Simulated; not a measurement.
# The valence band of Cu3N as photoemission sees it

Aim: the valence spectrum of Cu3N from He I to hard X-rays, and which orbitals make each feature.

Program: an electronic-structure code. Level of theory: DFT, PBEsol, plane-wave PAW, default files, scalar-relativistic, in the first sound run; inputs show where later runs differ. Results are calculated unless marked as measured.

The database entry behind the starting cell differs from later determinations by our own check (0.1 to 0.3 % short, probably kX units), so it need not match the best structure at ambient conditions.

## Step 1: Starting point

It takes space group Pm-3m (No. 221, cubic). The conventional cell has a = 3.807 Å, b = 3.807 Å, c = 3.807 Å, α = 90.00°, β = 90.00°, γ = 90.00°. Nearest to Cu lie 2 N at 1.90 Å. N has 6 Cu at 1.90 Å nearest. Farther neighbours and most contacts between anions are not listed.

## Step 2: Self-consistent run, DOS and bands

The base run gives the projected DOS, from which the spectra are built. The DOS is taken on a denser mesh than the density.

Contents of input.yaml:

```yaml
crystal:
  lattice:
    - [3.807, 0.0, 0.0]
    - [0.0, 3.807, 0.0]
    - [0.0, 0.0, 3.807]
  atoms:
    - { symbol: Cu, position: [0.0, 0.0, 0.5], spin: 0.6 }
    - { symbol: Cu, position: [0.0, 0.5, 0.0], spin: -0.6 }
    - { symbol: Cu, position: [0.5, 0.0, 0.0], spin: 0.6 }
    - { symbol: "N", position: [0.0, 0.0, 0.0] }
magnetization:
  spin_polarized: true
kpoints:
  mp_grid: { grid: [8, 8, 8] }
  band_path:
    path:
      - [[0.0, 0.0, 0.0], [0.0, 0.5, 0.0], [0.5, 0.5, 0.0], [0.0, 0.0, 0.0], [0.5, 0.5, 0.5], [0.0, 0.5, 0.0]]
      - [[0.5, 0.5, 0.5], [0.5, 0.5, 0.0]]
    npoints: 15
scf:
  occupations: { method: fermi_dirac, width: 0.02 }
  n_extra_bands: 12
hamiltonian:
  xc: pbesol
  pseudopotentials: { kind: paw }
output:
  forces: true
  stress: true
  dos:
    projected: true
    de: 0.05
    e_range: [-30, 12]
    nscf_kmesh: { grid: [12, 12, 12] }
  fatbands: true
```

The run is started by

```bash
$ dft run input.yaml --threads 2 --pin off --max-ram 4096MiB --backend cpu --events-out ev --progress --plain --runs-dir out
```

Numbers of over 12 decimals in the logs are rounded to 6 here.

The log of the run:

```text
scf.n_extra_bands = 12 over 31 filled bands (N_el = 62.0): the run solves 43 bands
Engine: dft, aarch64-unknown-linux-gnu
Pseudopotentials: kind: paw
Pseudopotential: Cu, paw, valence charge 19, recommended cutoff 420 eV (normal), Cu.paw
Pseudopotential: N, paw, valence charge 5, recommended cutoff 420 eV (normal), N.paw
Functional definition: PBEsol
  exchange = pbesol_x
  correlation = pbesol_c
Crystal: 4 atoms, lattice volume = 55.176 Å³
Basis set: ecut = 420 eV, 1045 PW (Γ), exchange–correlation on 54×54×54 points (8 copies of the dense FFT grid, shifted against one another)
Bands: 43, of which v1, the nominal top of the filled ones, is band 31 counted from 1 (30 counted from 0)
Symmetry: 16 space group operations
Space group: P4/mmm (ITA 123), of the structure as read, at distance tolerance 3.8e-5 Å
Magnetic group: BNS 123.339 (UNI 999), of the structure as read, at distance tolerance 3.8e-5 Å
k-points: 75 of 512
Non-local potential: Cu, projectors of the file, l = 0: 3, l = 1: 2, l = 2: 3, l = 3: 1
Non-local potential: N, projectors of the file, l = 0: 2, l = 1: 2, l = 2: 1
PAW form: soft (Blöchl's): semilocal exchange-correlation on the pseudo side does not see the compensation charge
PAW frozen core: Cu, regenerated for the run's functional, and the local potential with it (the file was generated under x = pbe(κ = 0.804, μ = 0.219515), c = pbe(β = 0.066725))
PAW frozen core: N, regenerated for the run's functional, and the local potential with it (the file was generated under x = pbe(κ = 0.804, μ = 0.219515), c = pbe(β = 0.066725))
PAW one-centre angular grid: Cu, 590 points (default); XC on 64 Gauss nodes
PAW one-centre angular grid: N, 110 points (default); XC on 64 Gauss nodes
Initial density: superposition of atomic densities (chi_scale 0.1, normalization cell, long waves kept (reshape's long-wave potential 0.01 eV rms))
Starting moments: Σ|m| = 1.8 μB on 3 of 4 sites
Initial wavefunctions: pseudopotential atomic-orbital guess
Functional: x = pbesol(κ = 0.804, μ = 0.123457), c = pbesol(β = 0.046)
SCF iter   1: F=—  HF=-20144.336124 eV  |F-HF|=—  |Δ(HF+E_count)|=         —  Δρ=9.42e-2 (↑9.42e-2 ↓6.93e-2)  dr2=5.99e0  dr2_m=1.57e0  M=0.038 μB ∫|m|=0.348 μB  β_m=0.30  ethr=3.10e-3  ⟨swp⟩=5.4  Hψ=23668  notcnv=0  defer=12
preconditioner: auto → Resta (q_TF=auto, 2.782 Å⁻¹)  ε∞=6.9  [insulator: Δε(μ)=0.049 eV  Ē_g=12.655 eV  σ=0.020 eV  W_gap=0.54  n_scr=18 (ndim 8)  ℏωp=30.8 eV  f_vac=0.126  D(μ)=0.38/eV (n_scr^D=0)  ε∞_Penn≈6.9]
spin=Collinear: Resta preconditioning applied to the charge; magnetization (m = ρ↑ − ρ↓) channel mixes plain (no charge-response kernel on spin).
SCF iter   2: F=—  HF=-20143.707434 eV  |F-HF|=—  |Δ(HF+E_count)|=   6.29e-1  Δρ=4.69e-2 (↑4.69e-2 ↓4.68e-2)  dr2=3.14e-1  dr2_m=9.97e-1  M=0.001 μB ∫|m|=0.223 μB  β_m=0.30  ethr=3.10e-3  ⟨swp⟩=2.5  Hψ=11148  notcnv=0  defer=756
SCF iter   3: F=—  HF=-20143.662795 eV  |F-HF|=—  |Δ(HF+E_count)|=   4.46e-2  Δρ=3.87e-2 (↑3.87e-2 ↓3.25e-2)  dr2=3.44e-1  dr2_m=5.39e-1  M=0.009 μB ∫|m|=0.182 μB  β_m=0.30  ethr=5.06e-4  ⟨swp⟩=2.0  Hψ=10568  notcnv=0  defer=758
SCF iter   4: F=—  HF=-20143.623608 eV  |F-HF|=—  |Δ(HF+E_count)|=   3.92e-2  Δρ=2.62e-2 (↑2.62e-2 ↓2.45e-2)  dr2=5.43e-2  dr2_m=3.05e-1  M=0.004 μB ∫|m|=0.139 μB  β_m=0.30  ethr=5.06e-4  ⟨swp⟩=2.0  Hψ=7747  notcnv=0  defer=758
SCF iter   5: F=—  HF=-20143.619895 eV  |F-HF|=—  |Δ(HF+E_count)|=   3.71e-3  Δρ=1.95e-2 (↑1.80e-2 ↓1.95e-2)  dr2=1.00e-2  dr2_m=1.73e-1  M=0.000 μB ∫|m|=0.105 μB  β_m=0.30  ethr=8.76e-5  ⟨swp⟩=2.0  Hψ=11530  notcnv=0  defer=758
SCF iter   6: F=—  HF=-20143.631656 eV  |F-HF|=—  |Δ(HF+E_count)|=   1.18e-2  Δρ=1.47e-2 (↑1.32e-2 ↓1.47e-2)  dr2=5.52e-3  dr2_m=9.65e-2  M=0.000 μB ∫|m|=0.082 μB  β_m=0.30  ethr=1.62e-5  ⟨swp⟩=2.2  Hψ=7352  notcnv=0  defer=758
Mixer restart at iter 6: flushing history
spin-set hold released at iteration 6 (site moments contracting): the magnetisation degrees of freedom join the quasi-Newton model from the next iteration; the mixer history was flushed
SCF iter   7: F=—  HF=-20143.638455 eV  |F-HF|=—  |Δ(HF+E_count)|=   6.80e-3  Δρ=1.08e-2 (↑1.01e-2 ↓1.08e-2)  dr2=2.23e-3  dr2_m=5.40e-2  M=0.000 μB ∫|m|=0.064 μB  β_m=0.65  ethr=8.90e-6  ⟨swp⟩=2.3  Hψ=7449  notcnv=0  defer=758
SCF iter   8: F=—  HF=-20143.648060 eV  |F-HF|=—  |Δ(HF+E_count)|=   9.60e-3  Δρ=2.50e-3 (↑2.23e-3 ↓2.50e-3)  dr2=7.39e-3  dr2_m=5.10e-5  M=-0.000 μB ∫|m|=0.007 μB  β_m=0.48  ethr=3.59e-6  ⟨swp⟩=2.0  Hψ=11229  notcnv=0  defer=758
SCF iter   9: F=—  HF=-20143.646048 eV  |F-HF|=—  |Δ(HF+E_count)|=   2.01e-3  Δρ=3.01e-4 (↑3.01e-4 ↓2.51e-4)  dr2=4.59e-5  dr2_m=2.00e-5  M=-0.000 μB ∫|m|=0.006 μB  β_m=0.66  ethr=3.59e-6  ⟨swp⟩=2.0  Hψ=11234  notcnv=0  defer=758
SCF iter  10: F=—  HF=-20143.646148 eV  |F-HF|=—  |Δ(HF+E_count)|=   9.98e-5  Δρ=2.88e-4 (↑2.44e-4 ↓2.88e-4)  dr2=6.43e-5  dr2_m=4.88e-6  M=-0.000 μB ∫|m|=0.003 μB  β_m=0.83  ethr=7.41e-8  ⟨swp⟩=2.0  Hψ=10372  notcnv=0  defer=758
SCF iter  11: F=—  HF=-20143.646479 eV  |F-HF|=—  |Δ(HF+E_count)|=   3.31e-4  Δρ=4.51e-4 (↑4.51e-4 ↓3.54e-4)  dr2=2.20e-4  dr2_m=1.49e-6  M=-0.000 μB ∫|m|=0.001 μB  β_m=0.83  ethr=7.41e-8  ⟨swp⟩=2.0  Hψ=10481  notcnv=0  defer=758
SCF iter  12: F=—  HF=-20143.646446 eV  |F-HF|=—  |Δ(HF+E_count)|=   3.34e-5  Δρ=1.76e-4 (↑1.76e-4 ↓1.76e-4)  dr2=4.13e-5  dr2_m=1.54e-7  M=-0.000 μB ∫|m|=0.000 μB  β_m=0.79  ethr=7.41e-8  ⟨swp⟩=2.0  Hψ=10118  notcnv=0  defer=758
SCF iter  13: F=—  HF=-20143.646438 eV  |F-HF|=—  |Δ(HF+E_count)|=   8.36e-6  Δρ=2.08e-5 (↑1.59e-5 ↓2.08e-5)  dr2=5.19e-7  dr2_m=1.84e-8  M=-0.000 μB ∫|m|=0.000 μB  β_m=0.90  ethr=6.67e-8  ⟨swp⟩=2.0  Hψ=7562  notcnv=0  defer=758
SCF iter  14: F=—  HF=-20143.646438 eV  |F-HF|=—  |Δ(HF+E_count)|=   6.80e-8  Δρ=4.11e-6 (↑4.11e-6 ↓3.66e-6)  dr2=4.51e-8  dr2_m=3.20e-10  M=-0.000 μB ∫|m|=0.000 μB  β_m=0.95  ethr=1.61e-10  ⟨swp⟩=8.1  Hψ=30245  notcnv=0
SCF iter  15: F=—  HF=-20143.646438 eV  |F-HF|=—  |Δ(HF+E_count)|=   2.24e-8  Δρ=2.56e-6 (↑2.55e-6 ↓2.56e-6)  dr2=1.61e-8  dr2_m=2.12e-10  M=0.000 μB ∫|m|=0.000 μB  β_m=0.82  ethr=7.27e-11  ⟨swp⟩=3.1  Hψ=14664  notcnv=0
SCF iter  16: F=—  HF=-20143.646438 eV  |F-HF|=—  |Δ(HF+E_count)|=   1.39e-9  Δρ=7.72e-7 (↑7.72e-7 ↓6.24e-7)  dr2=9.02e-10  dr2_m=8.51e-11  M=0.000 μB ∫|m|=0.000 μB  β_m=0.89  ethr=2.59e-11  ⟨swp⟩=3.0  Hψ=14527  notcnv=0
SCF iter  17: F=-20143.646438 eV  HF=-20143.646438 eV  |F-HF|=2.18e-11  |Δ(HF+E_count)|=  6.62e-10  Δρ=1.56e-7 (↑1.56e-7 ↓1.18e-7)  dr2=2.61e-11  dr2_m=4.88e-12  M=0.000 μB ∫|m|=0.000 μB  ethr=1.46e-12  ⟨swp⟩=2.1  Hψ=11608  notcnv=0
SCF 1 converged in 17 iterations: F = -20143.646438 eV  dr2 = 2.61e-11
  greatest PAW one-centre occupation: 1.000 electrons in one spin orbital (limit 2), on the Cu atom at site 1 (counted from 0), in its partial waves of l = 0
WARN: the starting moments were not kept: the SCF closed with an absolute magnetisation of 1.9e-6 μB, where they sum to 1.8 μB in size (3 sites). That is at most 0.1 of that sum. Measured as dr2_m measures the in/out step, that magnetisation stands 1.0e-12 eV from none, at or under the dr2_threshold of 1.0e-7 eV: it is no larger than a step whose dr2_m would equal this threshold. The system may hold no moment; this S [...]
NSCF: frozen V_eff on 92 k-points
NSCF: frozen V_eff on 196 k-points
SCF converged after 17 iterations
Magnetization: 0.0000 μB (31.0000 up, 31.0000 down)
Absolute magnetization: 0.0000 μB (∫|ρ↑−ρ↓|, with the PAW one-centre terms)
Spin contamination: 0.0000 ħ² per cell (⟨S²⟩ above its minimum at these occupations)
Per-site moments (μB) at R_I (Å): [(-2.986842371870084e-7, 0.78519375), (-6.385577852967665e-8, 0.78519375), (-2.9868423725460094e-7, 0.78519375), (-2.76906476356369e-7, 0.78519375)]
Free energy (F): -20143.646438 eV
Harris-Foulkes:  -20143.646438 eV  (|F-HF|=2.18e-11)
Internal energy: -20143.646339 eV  (E = F + TS)
E sigma→0 (E₀):  -20143.646388 eV
Entropy (-TS):   -0.000098 eV (-0.025 meV/atom)
Fermi energy:    11.169866 eV
--- Per-component energies (eV) ---
  E_band       = -1391.248359
  E_kinetic    = 1027.576623
  E_local      = -15421.265046  (includes V_loc(G=0)·N_el)
  E_nonlocal   = 1231.974938
  E_hartree    = 6784.722622
  E_xc         = -322.578128
  E_vxc        = -416.885211  (∫ρ·V_xc dr)
  E_paw        = -5009.663301  (= ΣΔE_a)
  E_vpaw       = -1382.095447  (= ΣTr[D̂ρ^β])
  E_aug_tail   = 0.000906  (compensation charges beyond the density's cutoff)
  E_ewald      = -8435.061658
  E_core_change = 0.646705  (= ΣΔE_core)
  E_smearing   = -0.000098  (= −TS)
  E_closure    = 0.000000  (closes the sum)
  Σ components = -20143.646438   (vs F -20143.646438, Δ=0.00e0)
--- Forces (eV/Å), atoms counted from 1 ---
  atom   1  Cu     0.00000000     0.00000000     0.00000000
  atom   2  Cu     0.00000000     0.00000000    -0.00000000
  atom   3  Cu     0.00000000     0.00000000     0.00000000
  atom   4  N      0.00000000     0.00000000     0.00000000
  max |Σ_I F_I| component: 8.64e-29 eV/Å
--- Stress (GPa, compression-positive) ---
       -4.068421       0.000000       0.000000
        0.000000      -4.068418       0.000000
        0.000000       0.000000      -4.068421
  P = ⅓ Tr σ = -4.0684 GPa (-40.684 kbar)
--- Band table (eV; the first three rows and the last of 150) ---
  k-point 0 ↑: bands = [... 27 lower, 9.2887, 9.2887, 9.2887, 9.3388, 12.1072, 16.3429, 16.3429, 17.6437, ... 8 higher]
  k-point 1 ↑: bands = [... 27 lower, 9.2888, 9.2994, 9.3314, 9.3314, 12.2820, 15.6273, 16.4368, 17.7187, ... 8 higher]
  k-point 2 ↑: bands = [... 27 lower, 9.1865, 9.2890, 9.4566, 9.4566, 12.5983, 14.8022, 16.7311, 17.9140, ... 8 higher]
  k-point 74 ↓: bands = [... 27 lower, 9.2507, 11.1080, 11.1080, 11.1080, 11.8235, 11.8235, 11.8235, 17.1683, ... 8 higher]
```

It took 40 s on 2 threads of Arm Neoverse V2, shared host; peak memory 0.6 GiB; 80 s of CPU time.

The column dr2 measures how far the density is from self-consistency, as an energy; F and HF (Harris–Foulkes) agree once it is small.

This step gave:

- free energy: -20143.6464 eV
- Fermi energy: 11.17 eV
- gap by band count: 0.1236 eV
- symmetry operations: 16
- pressure: -4.068 GPa
- zero of energy: Fermi level
- share of occupied states in no projected shell: 0.0087 of the occupied states in the window
- DOS at the Fermi level: 0.0057 states/eV/cell

The electronic bands at the labelled points (eV, zero at the Fermi level; # counts the bands kept):

| point | up #16 | up #17 | up #18 | up #19 | down #16 | down #17 | down #18 | down #19 |
| --- | --- | --- | --- | --- | --- | --- | --- | --- |
| Γ | -1.88 | -1.88 | -1.83 | 0.94 | -1.88 | -1.88 | -1.83 | 0.94 |
| 0.53 of the way | -1.88 | -1.69 | -1.69 | 1.46 | -1.88 | -1.69 | -1.69 | 1.46 |
| X | -1.88 | -1.48 | -1.48 | 1.48 | -1.88 | -1.48 | -1.48 | 1.48 |
| 0.47 of the way | -2.16 | -1.26 | -1.11 | 2.29 | -2.16 | -1.26 | -1.11 | 2.29 |
| M | -1.14 | -1.14 | -0.76 | 0.06 | -1.14 | -1.14 | -0.76 | 0.06 |
| 0.53 of the way | -2.06 | -1.42 | -1.33 | 1.98 | -2.06 | -1.42 | -1.33 | 1.98 |
| Γ | -1.88 | -1.88 | -1.83 | 0.94 | -1.88 | -1.88 | -1.83 | 0.94 |
| 0.47 of the way | -1.89 | -1.04 | -1.04 | 2.37 | -1.89 | -1.04 | -1.04 | 2.37 |
| R | -0.06 | -0.06 | -0.06 | 0.65 | -0.06 | -0.06 | -0.06 | 0.65 |
| 0.47 of the way | -1.96 | -1.26 | -0.41 | 2.26 | -1.96 | -1.26 | -0.41 | 2.26 |
| X | -1.88 | -1.48 | -1.48 | 1.48 | -1.88 | -1.48 | -1.48 | 1.48 |
| jump to R | -0.06 | -0.06 | -0.06 | 0.65 | -0.06 | -0.06 | -0.06 | 0.65 |
| 0.47 of the way | -0.95 | -0.95 | -0.32 | 0.33 | -0.95 | -0.95 | -0.32 | 0.33 |
| M | -1.14 | -1.14 | -0.76 | 0.06 | -1.14 | -1.14 | -0.76 | 0.06 |

Of the projections kept (Cu s, Cu d, N s, N p, not projected), the largest for each band there; the rest of the weight can lie on other orbitals:

| point | up #16 | up #17 | up #18 | up #19 | down #16 | down #17 | down #18 | down #19 |
| --- | --- | --- | --- | --- | --- | --- | --- | --- |
| Γ | Cu d 1.00 | Cu d 1.00 | Cu d 1.00 | Cu d 0.42 | Cu d 1.00 | Cu d 1.00 | Cu d 1.00 | Cu d 0.42 |
| X | Cu d 1.00 | Cu d 0.68 | Cu d 0.68 | Cu s 0.43 | Cu d 1.00 | Cu d 0.68 | Cu d 0.68 | Cu s 0.43 |
| M | Cu d 0.71 | Cu d 0.71 | Cu d 0.57 | not projected 0.94 | Cu d 0.71 | Cu d 0.71 | Cu d 0.57 | not projected 0.94 |
| Γ | Cu d 1.00 | Cu d 1.00 | Cu d 1.00 | Cu d 0.42 | Cu d 1.00 | Cu d 1.00 | Cu d 1.00 | Cu d 0.42 |
| R | Cu d 0.57 | Cu d 0.57 | Cu d 0.57 | not projected 1.00 | Cu d 0.57 | Cu d 0.57 | Cu d 0.57 | not projected 1.00 |
| X | Cu d 1.00 | Cu d 0.68 | Cu d 0.68 | Cu s 0.43 | Cu d 1.00 | Cu d 0.68 | Cu d 0.68 | Cu s 0.43 |

The DOS has structure finer than the step of the table below, so its rows give means over 1 eV, whole bins alone (the curve runs from -18.4 to 12.0 eV). Peaks (eV: height): total -3.3: 21.7, -2.6: 18.1, -2.3: 20.2, -1.2: 5.66; Cu 3d -3.3: 20.6, -2.6: 17.5, -2.3: 19.7, -1.2: 3.96; N 2p -7.7: 3.01, -6.1: 1.67, -1.2: 0.941, 3.2: 0.457; Cu 4s -7.7: 0.932, -3.5: 0.865, 4.5: 0.858, 7.1: 1.10; Cu 4p* 7.1: 2.52, 7.5: 1.59, 8.5: 1.69, 10.2: 1.72.

* holds the states left over by the projection beside any projected weight of its own. DOS against E, zero at the Fermi level; means over each step; values in states/eV/cell:

| E (eV) | total | Cu 3d | N 2p | Cu 4s | Cu 4p* | N 2s |
| --- | --- | --- | --- | --- | --- | --- |
| -17 | 0.571 | 0.0703 | 8.7e-5 | 0.129 | 0.00118 | 0.369 |
| -16 | 1.43 | 0.112 | 3.1e-4 | 0.214 | 0.00562 | 1.09 |
| -15 | 0 | 0 | 0 | 0 | 0 | 0 |
| -14 | 0 | 0 | 0 | 0 | 0 | 0 |
| -13 | 0 | 0 | 0 | 0 | 0 | 0 |
| -12 | 0 | 0 | 0 | 0 | 0 | 0 |
| -11 | 0 | 0 | 0 | 0 | 0 | 0 |
| -10 | 0 | 0 | 0 | 0 | 0 | 0 |
| -9 | 0 | 0 | 0 | 0 | 0 | 0 |
| -8 | 1.56 | 0.467 | 0.836 | 0.247 | 0.00533 | 0.00549 |
| -7 | 2.12 | 0.609 | 1.21 | 0.247 | 0.0202 | 0.0327 |
| -6 | 2.13 | 0.650 | 1.32 | 0.0950 | 0.0416 | 0.0213 |
| -5 | 0.462 | 0.175 | 0.171 | 0.106 | 0.00834 | 0.00186 |
| -4 | 3.26 | 2.74 | 0.0442 | 0.446 | 0.0229 | 0.00278 |
| -3 | 14.0 | 13.4 | 0.0919 | 0.342 | 0.0975 | 0.0189 |
| -2 | 8.77 | 8.38 | 0.144 | 0.172 | 0.0657 | 0.0139 |
| -1 | 3.43 | 2.31 | 0.686 | 0.341 | 0.0860 | 0.00523 |
| 0 | 0.332 | 0.174 | 0.0734 | 0.0444 | 0.0400 | 3.7e-5 |
| 1 | 0.532 | 0.0799 | 0.0322 | 0.0271 | 0.357 | 0.0357 |
| 2 | 1.66 | 0.318 | 0.238 | 0.291 | 0.612 | 0.200 |
| 3 | 1.77 | 0.203 | 0.277 | 0.543 | 0.631 | 0.117 |
| 4 | 1.24 | 0.0812 | 0.188 | 0.460 | 0.503 | 0.00969 |
| 5 | 1.31 | 0.0538 | 0.130 | 0.546 | 0.555 | 0.0244 |
| 6 | 1.13 | 0.0206 | 0.0663 | 0.391 | 0.632 | 0.0191 |
| 7 | 2.20 | 0.0338 | 0.143 | 0.679 | 1.34 | 0.00319 |
| 8 | 1.91 | 0.0340 | 0.135 | 0.384 | 1.36 | 0.00153 |
| 9 | 1.16 | 0.00428 | 0.0116 | 0.0480 | 1.09 | 0.00110 |
| 10 | 1.38 | 0.00463 | 0.0106 | 0.0360 | 1.33 | 0.00123 |
| 11 | 1.07 | 0.00351 | 0.00898 | 0.0316 | 1.03 | 9.6e-4 |

This run's widths, added to any smearing of the DOS itself: Gaussian 0.45 eV, Lorentzian 0.1 eV. Table of intensity by binding energy, zero at the Fermi level; values in % of the maximum within 13 eV:

| binding energy (eV) | 60 eV | 1253.6 eV | 1486.7 eV | 5414.7 eV |
| --- | --- | --- | --- | --- |
| -1 | 0.316 | 0.301 | 0.302 | 0.352 |
| 0 | 1.73 | 1.55 | 1.57 | 2.28 |
| 1 | 20.6 | 18.5 | 18.7 | 25.6 |
| 2 | 60.7 | 60.6 | 60.6 | 61.6 |
| 3 | 86.7 | 87.0 | 87.0 | 88.4 |
| 4 | 17.1 | 17.7 | 18.0 | 26.0 |
| 5 | 2.72 | 2.20 | 2.26 | 4.35 |
| 6 | 11.6 | 6.08 | 6.15 | 8.27 |
| 7 | 9.74 | 5.37 | 5.53 | 10.7 |
| 8 | 5.85 | 3.47 | 3.58 | 7.39 |
| 9 | 0.227 | 0.165 | 0.168 | 0.269 |
| 10 | 0.117 | 0.0941 | 0.0956 | 0.142 |
| 11 | 0.0792 | 0.0678 | 0.0691 | 0.103 |
| 12 | 0.0606 | 0.0548 | 0.0562 | 0.0908 |
| 13 | 0.0517 | 0.0501 | 0.0522 | 0.0980 |
| 14 | 0.0528 | 0.0575 | 0.0615 | 0.145 |
| 15 | 0.0964 | 0.127 | 0.141 | 0.429 |
| 16 | 4.06 | 6.05 | 6.90 | 23.6 |
| 17 | 1.20 | 1.76 | 2.00 | 7.02 |
| 18 | 0.0559 | 0.0728 | 0.0808 | 0.246 |

Maxima picked by a test of local sharpness, so broad peaks and shoulders can be missing; peaks within 0.45 eV of a curve's cut are left out. Valence peaks, by row:

| photon energy (eV) | binding energy (eV) | height (% of the maximum within 13 eV) | main shell | its share (%) |
| --- | --- | --- | --- | --- |
| 60 | 16.35 | 6.174 | N 2s | 75.01 |
| 60 | 7.6 | 14.01 | N 2p | 52.05 |
| 60 | 6.05 | 11.8 | N 2p | 52.61 |
| 60 | 3.25 | 93.3 | Cu 3d | 99.34 |
| 60 | 2.45 | 100 | Cu 3d | 99.34 |
| 60 | 1.3 | 26.34 | Cu 3d | 87.7 |
| 1254 | 16.35 | 9.177 | N 2s | 76.01 |
| 1254 | 7.6 | 8.014 | Cu 3d | 81.93 |
| 1254 | 6.1 | 6.218 | Cu 3d | 88.59 |
| 1254 | 3.25 | 93.69 | Cu 3d | 98.94 |
| 1254 | 2.45 | 100 | Cu 3d | 99.36 |
| 1254 | 1.3 | 24.15 | Cu 3d | 95.67 |
| 1487 | 16.35 | 10.45 | N 2s | 76.72 |
| 1487 | 7.6 | 8.301 | Cu 3d | 78.97 |
| 1487 | 6.1 | 6.289 | Cu 3d | 87.44 |
| 1487 | 3.25 | 93.83 | Cu 3d | 98.63 |
| 1487 | 2.45 | 100 | Cu 3d | 99.19 |
| 1487 | 1.3 | 24.37 | Cu 3d | 94.66 |
| 5415 | 16.35 | 36.31 | N 2s | 71.62 |
| 5415 | 7.6 | 18.21 | Cu 4s | 61.94 |
| 5415 | 3.3 | 99.24 | Cu 3d | 87.9 |
| 5415 | 2.5 | 100 | Cu 3d | 93.97 |
| 5415 | 1.25 | 32.05 | Cu 3d | 67.63 |

The intensity has structure finer than the step of the table below, so its rows give means over 1 eV, whole bins alone (the curve runs from -18.4 to 1.38 eV). Peaks (eV: height): Cu L-alpha -2.5: 99.9; N K -7.6: 99.3, -6.0: 80.0, -1.2: 42.9.

Shapes are the site's partial DOS without matrix elements, which overweights lines from ligand s bands. Table of intensity by emission energy less the core level's binding energy, zero at the Fermi level; means over each step; values in % of the unpolarised maximum:

| emission energy less the core level's binding energy (eV) | Cu L-alpha | N K |
| --- | --- | --- |
| -17 | 0.719 | 0.0454 |
| -16 | 0.904 | 0.0640 |
| -15 | 0.265 | 0.0611 |
| -14 | 0.232 | 0.0786 |
| -13 | 0.264 | 0.106 |
| -12 | 0.326 | 0.151 |
| -11 | 0.425 | 0.237 |
| -10 | 0.604 | 0.437 |
| -9 | 1.07 | 1.23 |
| -8 | 4.33 | 43.6 |
| -7 | 6.51 | 68.0 |
| -6 | 6.99 | 68.5 |
| -5 | 7.95 | 12.7 |
| -4 | 35.9 | 3.50 |
| -3 | 93.4 | 5.37 |
| -2 | 68.2 | 10.3 |
| -1 | 23.3 | 33.8 |
| 0 | 6.17 | 5.30 |

Shapes are the site's partial DOS without matrix elements, which overweights lines from ligand s bands. Emission peaks, by row:

| line | energy (eV) | height (%) |
| --- | --- | --- |
| Cu L-alpha | -7.55 | 6.926 |
| Cu L-alpha | -6.05 | 7.393 |
| Cu L-alpha | -2.55 | 100 |
| N K | -7.65 | 100 |
| N K | -6.05 | 80.11 |
| N K | -3.45 | 8.799 |
| N K | -2.4 | 6.884 |
| N K | -1.25 | 42.91 |

[end of part 1 of 3]

[Logs are printed without paths, hosts, clocks, repeated set-up lines and the standing remarks that a program may print on its own settings, such as how far it seeks lower states.]

[Hosts, paths, dates, database ids (printed as entryN), source tags and the programs' standing remarks are cut or masked in the printed files.]

[Maps of the electrostatic potential energy from the program leave out the sawtooth potential of an applied field or a dipole correction, so their vacuum need not be flat; work functions include it.]

[Peak lists hold at most the 14 tallest peaks of each spectrum; further lines can be left out.]
